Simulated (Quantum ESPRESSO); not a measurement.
Computed results, one entry a study. Some values are withheld and marked by numbers in brackets.

```xyz
2
Lattice="0.000 3.421 3.421 3.421 0.000 3.421 3.421 3.421 0.000" Properties=species:S:1:pos:R:3 pbc="T T T" subject="How RbBr (Fm-3m) screens a charge (Quantum ESPRESSO)" method="Quantum ESPRESSO plane-wave DFT, PBEsol, GBRV 1.5 PBEsol potentials; DFPT dielectric tensors, Born charges and zone-centre modes of the host (and 1 further level or step)" program="Quantum ESPRESSO 7.5" settings_of_one_run="pp set GBRV 1.5 PBEsol, k points 6x6x6 Gamma-centred, cutoff 544.228 eV, 12 bands, potential files Br: br_pbesol_v1.4.uspp.F.UPF, Rb: rb_pbesol_v1.uspp.F.UPF, valence Br: 7.0, Rb: 9.0 e, potential kinds Br: us, Rb: us, cell from relaxed with Quantum ESPRESSO at this level in an earlier run" cost="2 runs, 4.6 min in all on 4 MPI ranks of Intel Xeon Platinum 8259CL at 2.50GHz (Skylake/Cascade Lake), shared host (the runs of this entry)" electronic_dielectric_constant_mean="[1]" static_dielectric_constant_mean="5.33" lowest_optical_mode="85 cm⁻¹" highest_optical_mode_without_the_long_range_field="85 cm⁻¹"
Rb    0.000    0.000    0.000
Br    3.421    3.421    3.421
```

**Question.** What are the withheld values?

[1] electronic dielectric constant, mean (RbBr (Fm-3m)): 2.59. The electrons alone screen by 2.59 on average and the ions raise this to 5.33, so the ions give 51 % of the static constant.

[Logs are printed without paths, hosts, clocks, repeated set-up lines and the standing remarks that a program may print on its own settings, such as how far it seeks lower states.]

[Hosts, paths, dates, database ids (printed as entryN), source tags and the programs' standing remarks are cut or masked in the printed files.]
